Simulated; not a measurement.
# Charge state 0 of Na_Li in Li3As (P6_3/mmc)

How does the lattice of Li3As (P6_3/mmc) respond to Na_Li at charge 0, and which states lie at the filling edge? The model is a cell of 72 host atoms with 1 Li taken out and 1 Na put in.

Program: an electronic-structure code. Level of theory: plane-wave PAW DFT, LDA; relaxation and single points of a defect supercell. Results are calculated unless marked as measured.

**1. Starting point**

The cell holds 72 atoms: 53 Li, 18 As and 1 Na. Cell: a = 12.773 Å, b = 12.773 Å, c = 7.598 Å, α = 90.0°, β = 90.0°, γ = 120.0°. It derives from Li3As (space group P6_3/mmc). Nearest the centre at fractional (0.556, 0.444, 0.415): Na37 at 0.00 Å, Li36 at 2.50 Å, As40 at 2.55 Å, As31 at 2.76 Å, Li57 at 2.76 Å, As63 at 2.76 Å, Li33 at 2.76 Å, Li65 at 2.76 Å.

The host's dielectric constants go in as inputs: (7.40, 7.40, 7.57) for the electrons alone, (11.50, 11.50, 11.92) with the ions, computed on the host (DFPT, LDA).

The cell's shortest repeat is 7.6 Å.

**2. Relaxation, LDA**

Random displacements of about 0.08 Å break the site symmetry at the start, so that the relaxation can reach a distorted minimum if there is one. Forces are taken at one point at (¼, ¼, ¼).

q0.relax/input.yaml

```yaml
crystal:
  lattice:
    - [12.77308708, -8.0e-08, 0.0]
    - [-6.38654346, 11.06181793, 0.0]
    - [0.0, 0.0, 7.59847797]
  atoms:
    - { symbol: Li, position: [0.0, 0.0, 0.25] }
    - { symbol: Li, position: [0.0, 0.0, 0.75] }
    - { symbol: Li, position: [0.11111111, 0.22222222, 0.58520882] }
    - { symbol: Li, position: [0.22222222, 0.11111111, 0.08520882] }
    - { symbol: Li, position: [0.22222222, 0.11111111, 0.41479118] }
    - { symbol: Li, position: [0.11111111, 0.22222222, 0.91479118] }
    - { symbol: As, position: [0.11111111, 0.22222222, 0.25] }
    - { symbol: As, position: [0.22222222, 0.11111111, 0.75] }
    - { symbol: Li, position: [0.0, 0.33333333, 0.25] }
    - { symbol: Li, position: [0.0, 0.33333333, 0.75] }
    - { symbol: Li, position: [0.11111111, 0.55555556, 0.58520882] }
    - { symbol: Li, position: [0.22222222, 0.44444444, 0.08520882] }
    - { symbol: Li, position: [0.22222222, 0.44444444, 0.41479118] }
    - { symbol: Li, position: [0.11111111, 0.55555556, 0.91479118] }
    - { symbol: As, position: [0.11111111, 0.55555556, 0.25] }
    - { symbol: As, position: [0.22222222, 0.44444444, 0.75] }
    - { symbol: Li, position: [0.0, 0.66666667, 0.25] }
    - { symbol: Li, position: [0.0, 0.66666667, 0.75] }
    - { symbol: Li, position: [0.11111111, 0.88888889, 0.58520882] }
    - { symbol: Li, position: [0.22222222, 0.77777778, 0.08520882] }
    - { symbol: Li, position: [0.22222222, 0.77777778, 0.41479118] }
    - { symbol: Li, position: [0.11111111, 0.88888889, 0.91479118] }
    - { symbol: As, position: [0.11111111, 0.88888889, 0.25] }
    - { symbol: As, position: [0.22222222, 0.77777778, 0.75] }
    - { symbol: Li, position: [0.33333333, 0.0, 0.25] }
    - { symbol: Li, position: [0.33333333, 0.0, 0.75] }
    - { symbol: Li, position: [0.44444444, 0.22222222, 0.58520882] }
    - { symbol: Li, position: [0.55555556, 0.11111111, 0.08520882] }
    - { symbol: Li, position: [0.55555556, 0.11111111, 0.41479118] }
    - { symbol: Li, position: [0.44444444, 0.22222222, 0.91479118] }
    - { symbol: As, position: [0.44444444, 0.22222222, 0.25] }
    - { symbol: As, position: [0.55555556, 0.11111111, 0.75] }
    - { symbol: Li, position: [0.33333333, 0.33333333, 0.25] }
    - { symbol: Li, position: [0.33333333, 0.33333333, 0.75] }
    - { symbol: Li, position: [0.44444444, 0.55555556, 0.58520882] }
    - { symbol: Li, position: [0.55555556, 0.44444444, 0.08520882] }
    - { symbol: Na, position: [0.55555556, 0.44444444, 0.41479118] }
    - { symbol: Li, position: [0.44444444, 0.55555556, 0.91479118] }
    - { symbol: As, position: [0.44444444, 0.55555556, 0.25] }
    - { symbol: As, position: [0.55555556, 0.44444444, 0.75] }
    - { symbol: Li, position: [0.33333333, 0.66666667, 0.25] }
    - { symbol: Li, position: [0.33333333, 0.66666667, 0.75] }
    - { symbol: Li, position: [0.44444444, 0.88888889, 0.58520882] }
    - { symbol: Li, position: [0.55555556, 0.77777778, 0.08520882] }
    - { symbol: Li, position: [0.55555556, 0.77777778, 0.41479118] }
    - { symbol: Li, position: [0.44444444, 0.88888889, 0.91479118] }
    - { symbol: As, position: [0.44444444, 0.88888889, 0.25] }
    - { symbol: As, position: [0.55555556, 0.77777778, 0.75] }
    - { symbol: Li, position: [0.66666667, 0.0, 0.25] }
    - { symbol: Li, position: [0.66666667, 0.0, 0.75] }
    - { symbol: Li, position: [0.77777778, 0.22222222, 0.58520882] }
    - { symbol: Li, position: [0.88888889, 0.11111111, 0.08520882] }
    - { symbol: Li, position: [0.88888889, 0.11111111, 0.41479118] }
    - { symbol: Li, position: [0.77777778, 0.22222222, 0.91479118] }
    - { symbol: As, position: [0.77777778, 0.22222222, 0.25] }
    - { symbol: As, position: [0.88888889, 0.11111111, 0.75] }
    - { symbol: Li, position: [0.66666667, 0.33333333, 0.25] }
    - { symbol: Li, position: [0.66666667, 0.33333333, 0.75] }
    - { symbol: Li, position: [0.77777778, 0.55555556, 0.58520882] }
    - { symbol: Li, position: [0.88888889, 0.44444444, 0.08520882] }
    - { symbol: Li, position: [0.88888889, 0.44444444, 0.41479118] }
    - { symbol: Li, position: [0.77777778, 0.55555556, 0.91479118] }
    - { symbol: As, position: [0.77777778, 0.55555556, 0.25] }
    - { symbol: As, position: [0.88888889, 0.44444444, 0.75] }
    - { symbol: Li, position: [0.66666667, 0.66666667, 0.25] }
    - { symbol: Li, position: [0.66666667, 0.66666667, 0.75] }
    - { symbol: Li, position: [0.77777778, 0.88888889, 0.58520882] }
    - { symbol: Li, position: [0.88888889, 0.77777778, 0.08520882] }
    - { symbol: Li, position: [0.88888889, 0.77777778, 0.41479118] }
    - { symbol: Li, position: [0.77777778, 0.88888889, 0.91479118] }
    - { symbol: As, position: [0.77777778, 0.88888889, 0.25] }
    - { symbol: As, position: [0.88888889, 0.77777778, 0.75] }
  host:
    repeats: [3, 3, 1]
    atoms:
      - { symbol: Li, position: [0.0, 0.0, 0.25] }
      - { symbol: Li, position: [0.0, 0.0, 0.75] }
      # ... 6 more atoms of the perfect host
basis:
  ecutwfc: 420
  xc_grid: 2
hamiltonian:
  xc: lda
kpoints:
  mp_grid: { grid: [1, 1, 1], shift: [0.25, 0.25, 0.25] }
scf:
  occupations: { method: fixed }
  max_iter: 60
output:
  forces: true
  charged_corrections:
    epsilon: [7.4, 7.4, 7.57]
    static_epsilon: [11.5, 11.5, 11.92]
    defect_position: [0.555556, 0.444444, 0.414785]
relax:
  f_tol: 0.03
  max_steps: 80
  random_displacement: { amplitude: 0.08, seed: 7569 }
checkpoint:
  write: "../q0.relax.run"
  compress: false
  write_wavefunctions: true
  write_every: 100000
```

Run with:

```bash
$ dft run input.yaml --threads 4 --pin off --max-ram 6594MiB --backend cpu --events-out ev --progress --plain --runs-dir out
```

Numbers of over 12 decimals in the logs are rounded to 6 here.

Log:

```text
[... repeated set-up lines and file paths are left out, and long positions are rounded to six places ...]
Engine: dft, aarch64-unknown-linux-gnu
Pseudopotentials: kind: paw
Pseudopotential: Li, paw, valence charge 3, recommended cutoff 420 eV (normal), Li.paw
Pseudopotential: As, paw, valence charge 15, recommended cutoff 420 eV (normal), As.paw
Pseudopotential: Na, paw, valence charge 9, recommended cutoff 420 eV (normal), Na.paw
Functional definition: SPW92
  exchange = slater_x
  correlation = pw_c
Crystal: 72 atoms, lattice volume = 1073.616 Å³
Basis set: ecut = 420 eV, 20953 PW (Γ), exchange–correlation on 180×180×108 points (8 copies of the dense FFT grid, shifted against one another)
Bands: 291, of which v1, the nominal top of the filled ones, is band 219 counted from 1 (218 counted from 0)
Symmetry: 1 space group operations
k-points: 1
Non-local potential: Li, projectors of the file, l = 0: 3, l = 1: 2, l = 2: 1
Non-local potential: As, projectors of the file, l = 0: 2, l = 1: 2, l = 2: 3, l = 3: 1
Non-local potential: Na, projectors of the file, l = 0: 3, l = 1: 2, l = 2: 1
PAW form: soft (Blöchl's): semilocal exchange-correlation on the pseudo side does not see the compensation charge
PAW frozen core: As, regenerated for the run's functional, and the local potential with it (the file was generated under x = pbe(κ = 0.804, μ = 0.219515), c = pbe(β = 0.066725))
PAW frozen core: Na, regenerated for the run's functional, and the local potential with it (the file was generated under x = pbe(κ = 0.804, μ = 0.219515), c = pbe(β = 0.066725))
PAW one-centre angular grid: Li, 110 points (default); XC on 64 Gauss nodes
PAW one-centre angular grid: As, 590 points (default); XC on 64 Gauss nodes
PAW one-centre angular grid: Na, 110 points (default); XC on 64 Gauss nodes
Initial density: superposition of atomic densities (neutral atoms: chi_scale 0, normalization atom), corrected by the library's trained network
Initial wavefunctions: pseudopotential atomic-orbital guess
Functional: x = slater, c = lda
SCF iter   1: F=—  HF=-98134.006996 eV  |F-HF|=—  |Δ(HF+E_count)|=         —  Δρ=5.85e-3  dr2=1.40e-1  ethr=1.77e-3  ⟨swp⟩=6.0  Hψ=948  notcnv=0  defer=70
preconditioner: auto → Resta (q_TF=auto, 2.350 Å⁻¹)  ε∞=3.4  [insulator: Δε(μ)=1.775 eV  Ē_g=8.851 eV  n_scr=232 (ndim 8)  ℏωp=13.6 eV  f_vac=0.000  ε∞_Penn≈3.4]
SCF iter   2: F=—  HF=-98133.776690 eV  |F-HF|=—  |Δ(HF+E_count)|=   2.30e-1  Δρ=2.75e-3  dr2=3.79e-2  ethr=3.20e-5  ⟨swp⟩=3.0  Hψ=521  notcnv=0  defer=70
SCF iter   3: F=—  HF=-98133.735327 eV  |F-HF|=—  |Δ(HF+E_count)|=   4.14e-2  Δρ=5.19e-4  dr2=2.80e-3  ethr=8.65e-6  ⟨swp⟩=2.0  Hψ=445  notcnv=0  defer=70
SCF iter   4: F=—  HF=-98133.735077 eV  |F-HF|=—  |Δ(HF+E_count)|=   2.51e-4  Δρ=1.43e-4  dr2=4.10e-4  ethr=6.40e-7  ⟨swp⟩=2.0  Hψ=444  notcnv=0  defer=70
SCF iter   5: F=—  HF=-98133.735019 eV  |F-HF|=—  |Δ(HF+E_count)|=   5.72e-5  Δρ=3.33e-5  dr2=2.62e-5  ethr=9.35e-8  ⟨swp⟩=2.0  Hψ=444  notcnv=0  defer=70
SCF iter   6: F=-98133.735013 eV  HF=-98133.735013 eV  |F-HF|=9.69e-8  |Δ(HF+E_count)|=   6.58e-6  Δρ=1.38e-5  dr2=2.03e-6  ethr=5.14e-9  ⟨swp⟩=4.0  Hψ=745  notcnv=0
SCF 1 converged in 6 iterations: F = -98133.735013 eV  dr2 = 2.03e-6
  greatest PAW one-centre occupation: 1.000 electrons in one spin orbital (limit 2), on the Li atom at site 64 (counted from 0), in its partial waves of l = 0
relax step   1: F+E_penalty+E_count = -98133.73501299 eV  Δ(F+E_penalty+E_count) = +0.000e0 eV  max|allowed force component| = 1.097e0 eV/Å  Δτ_max = 0.0000 Å  (6 SCF iters, dr2 threshold 2.25e-5 eV, accepted)
[... the SCF cycles and remarks between the steps are left out from here to the last step ...]
relax step   2: F+E_penalty+E_count = -98134.54517521 eV  Δ(F+E_penalty+E_count) = -8.102e-1 eV  max|allowed force component| = 3.175e-1 eV/Å  Δτ_max = 0.1872 Å  (6 SCF iters, dr2 threshold 7.53e-5 eV, accepted)
relax step   3: F+E_penalty+E_count = -98134.83303902 eV  Δ(F+E_penalty+E_count) = -2.879e-1 eV  max|allowed force component| = 6.316e-2 eV/Å  Δτ_max = 0.1115 Å  (6 SCF iters, dr2 threshold 6.30e-6 eV, accepted)
SCF iter   1: F=—  HF=-98134.837787 eV  |F-HF|=—  |Δ(HF+E_count)|=         —  Δρ=6.37e-4  dr2=4.29e-3  ethr=1.64e-5  ⟨swp⟩=5.0  Hψ=612  notcnv=0  defer=70
SCF iter   2: F=—  HF=-98134.836974 eV  |F-HF|=—  |Δ(HF+E_count)|=   8.13e-4  Δρ=3.39e-4  dr2=1.06e-3  ethr=9.80e-7  ⟨swp⟩=1.0  Hψ=299  notcnv=0  defer=66
SCF iter   3: F=—  HF=-98134.836735 eV  |F-HF|=—  |Δ(HF+E_count)|=   2.39e-4  Δρ=4.26e-5  dr2=4.15e-5  ethr=2.42e-7  ⟨swp⟩=2.0  Hψ=442  notcnv=0  defer=66
SCF iter   4: F=—  HF=-98134.836578 eV  |F-HF|=—  |Δ(HF+E_count)|=   1.57e-4  Δρ=1.31e-5  dr2=3.93e-6  ethr=9.47e-9  ⟨swp⟩=2.0  Hψ=389  notcnv=0  defer=66
SCF iter   5: F=—  HF=-98134.836577 eV  |F-HF|=—  |Δ(HF+E_count)|=   8.40e-7  Δρ=5.06e-6  dr2=2.71e-7  ethr=8.97e-10  ⟨swp⟩=2.0  Hψ=389  notcnv=0  defer=66
SCF iter   6: F=-98134.836577 eV  HF=-98134.836577 eV  |F-HF|=1.36e-8  |Δ(HF+E_count)|=   5.26e-8  Δρ=1.77e-6  dr2=3.52e-8  ethr=2.28e-11  ⟨swp⟩=4.0  Hψ=843  notcnv=0
SCF 4 converged in 6 iterations: F = -98134.836577 eV  dr2 = 3.52e-8
relax step   4: F+E_penalty+E_count = -98134.83657739 eV  Δ(F+E_penalty+E_count) = -3.538e-3 eV  max|allowed force component| = 1.480e-2 eV/Å  Δτ_max = 0.0281 Å  (6 SCF iters, accepted)
NSCF: frozen V_eff on 1 k-points
the band table was solved once a step of the walk had ended and its energy, with any forces and stress, was formed, with the checks that follow a solve (1225 applications of the Hamiltonian). They found nothing against the state; [...]
SCF converged after 6 iterations
Free energy (F): -98134.836577 eV
Harris-Foulkes:  -98134.836577 eV  (|F-HF|=1.36e-8)
Internal energy: -98134.836577 eV  (E = F + TS)
E sigma→0 (E₀):  -98134.836577 eV
Fermi energy:    4.382204 eV
--- Per-component energies (eV) ---
  E_band       = -9586.652859
  E_kinetic    = 3212.498421
  E_local      = -45259.775948  (includes V_loc(G=0)·N_el)
  E_nonlocal   = -13599.088072
  E_hartree    = 22449.982193
  E_xc         = -2053.696980
  E_vxc        = -2257.568846  (∫ρ·V_xc dr)
  E_paw        = -32804.570396  (= ΣΔE_a)
  E_vpaw       = 3417.317733  (= ΣTr[D̂ρ^β])
  E_aug_tail   = 0.000321  (compensation charges beyond the density's cutoff)
  E_ewald      = -30117.681147
  E_core_change = 37.495031  (= ΣΔE_core)
  E_smearing   = -0.000000  (= −TS)
  E_closure    = 0.000000  (closes the sum)
  Σ components = -98134.836577   (vs F -98134.836577, Δ=0.00e0)
--- Forces (eV/Å), atoms counted from 1 ---
  atom   1  Li    -0.00030617    -0.00245971    -0.00018180
  atom   2  Li     0.00156753     0.00651326     0.00007064
  [... 28 atoms left out ...]
  atom  31  As     0.00646090     0.00671027     0.00085739
  [... 1 atom left out ...]
  atom  33  Li    -0.00810095    -0.00693900    -0.00108985
  [... 2 atoms left out ...]
  atom  36  Li    -0.00065479    -0.00041689     0.00144266
  atom  37  Na     0.00253114    -0.00173297    -0.01480406
  [... 1 atom left out ...]
  atom  39  As     0.01035771     0.00013761     0.00321904
  atom  40  As    -0.00025598     0.00316422     0.00915108
  [... 16 atoms left out ...]
  atom  57  Li    -0.00119907    -0.00441551    -0.00279094
  [... 1 atom left out ...]
  atom  59  Li     0.00702523     0.00250185    -0.00122069
  [... 3 atoms left out ...]
  atom  63  As     0.00123659     0.00039120     0.00376115
  [... 1 atom left out ...]
  atom  65  Li    -0.01169918     0.00204797    -0.00440205
  [... 7 atoms left out ...]
  max |Σ_I F_I| component: 1.29e-5 eV/Å
--- Band table (eV) ---
  k-point 0: bands = ["-46.2446", "-40.0075", "-40.0071", "-40.0060", [... 283 left out ...] "11.1489", "11.1701", "11.2139", "11.2292"]
--- Relaxed structure (4 steps of the walk, 4 accepted, 0 SCFs on fresh bases) ---
  F+E_penalty+E_count = -98134.83657739 eV   max|allowed force component| = 1.480e-2 eV/Å
  atoms:
    - { symbol: Li, position: [4.277244078273691e-5, 0.000130, 0.252611] }
    - { symbol: Li, position: [-0.000604, 0.000248, 0.750275] }
    [... 28 atoms left out ...]
    - { symbol: As, position: [0.441283, 0.217111, 0.249712] }
    [... 1 atom left out ...]
    - { symbol: Li, position: [0.332215, 0.332748, 0.235188] }
    [... 2 atoms left out ...]
    - { symbol: Li, position: [0.556166, 0.444671, 0.094792] }
    - { symbol: Na, position: [0.554518, 0.444505, 0.428971] }
    [... 1 atom left out ...]
    - { symbol: As, position: [0.441522, 0.558451, 0.249148] }
    - { symbol: As, position: [0.555633, 0.444531, 0.776119] }
    [... 16 atoms left out ...]
    - { symbol: Li, position: [0.667407, 0.332576, 0.239840] }
    [... 1 atom left out ...]
    - { symbol: Li, position: [0.785990, 0.559801, 0.589924] }
    [... 3 atoms left out ...]
    - { symbol: As, position: [0.782670, 0.558485, 0.249791] }
    [... 1 atom left out ...]
    - { symbol: Li, position: [0.667605, 0.667939, 0.238218] }
    [... 7 atoms left out ...]
```

It took 65 s on 4 threads of Arm Neoverse V1, shared host; peak memory 1.9 GiB; 4.2 min of CPU time.

The steps of the relaxation:

| step | energy less that of the first step (eV) | largest force component (eV/Å) |
| --- | --- | --- |
| 1 | 0.0000 | 1.0974 |
| 2 | -0.8102 | 0.3175 |
| 3 | -1.0980 | 0.0632 |
| 4 | -1.1016 | 0.0148 |

The atoms that moved most (Å, from the sites as typed, ahead of the random displacement, the mean shift of all atoms taken out):

| atom | dx | dy | dz | length |
| --- | --- | --- | --- | --- |
| As40 | 0.004 | -0.001 | 0.191 | 0.191 |
| Li33 | -0.007 | -0.008 | -0.120 | 0.121 |
| Li35 | -0.098 | 0.058 | 0.020 | 0.116 |
| Li27 | 0.006 | -0.108 | 0.025 | 0.111 |
| Na37 | -0.010 | -0.001 | 0.100 | 0.100 |
| Li65 | 0.008 | 0.012 | -0.097 | 0.098 |
| Li59 | 0.082 | 0.045 | 0.028 | 0.097 |
| Li57 | 0.018 | -0.010 | -0.085 | 0.088 |

The largest force component ends at 0.0148 eV/Å, within the tolerance of 0.03 eV/Å. The energy fell by 1.10 eV, counted from the randomly displaced start.

Neighbours of Na37 at the end:

| atom | distance (Å) |
| --- | --- |
| Li36 | 2.539 |
| As40 | 2.638 |
| Li59 | 2.838 |
| Li35 | 2.838 |
| Li27 | 2.841 |
| As39 | 2.858 |
| As31 | 2.861 |
| Li65 | 2.865 |
| Li33 | 2.866 |
| As63 | 2.868 |
| Li57 | 2.872 |

(Continued in part 2 of 2.)

[Logs are printed without paths, hosts, clocks, repeated set-up lines and the standing remarks that a program may print on its own settings, such as how far it seeks lower states.]

[Hosts, paths, dates, database ids (printed as entryN), source tags and the programs' standing remarks are cut or masked in the printed files.]

[A defect's name tells the site on which it was built; relaxed atoms can leave that site.]

[For some hosts the program warned that the k-mesh of the response run may be too coarse for force constants and the static dielectric constant; such warnings are not shown here.]
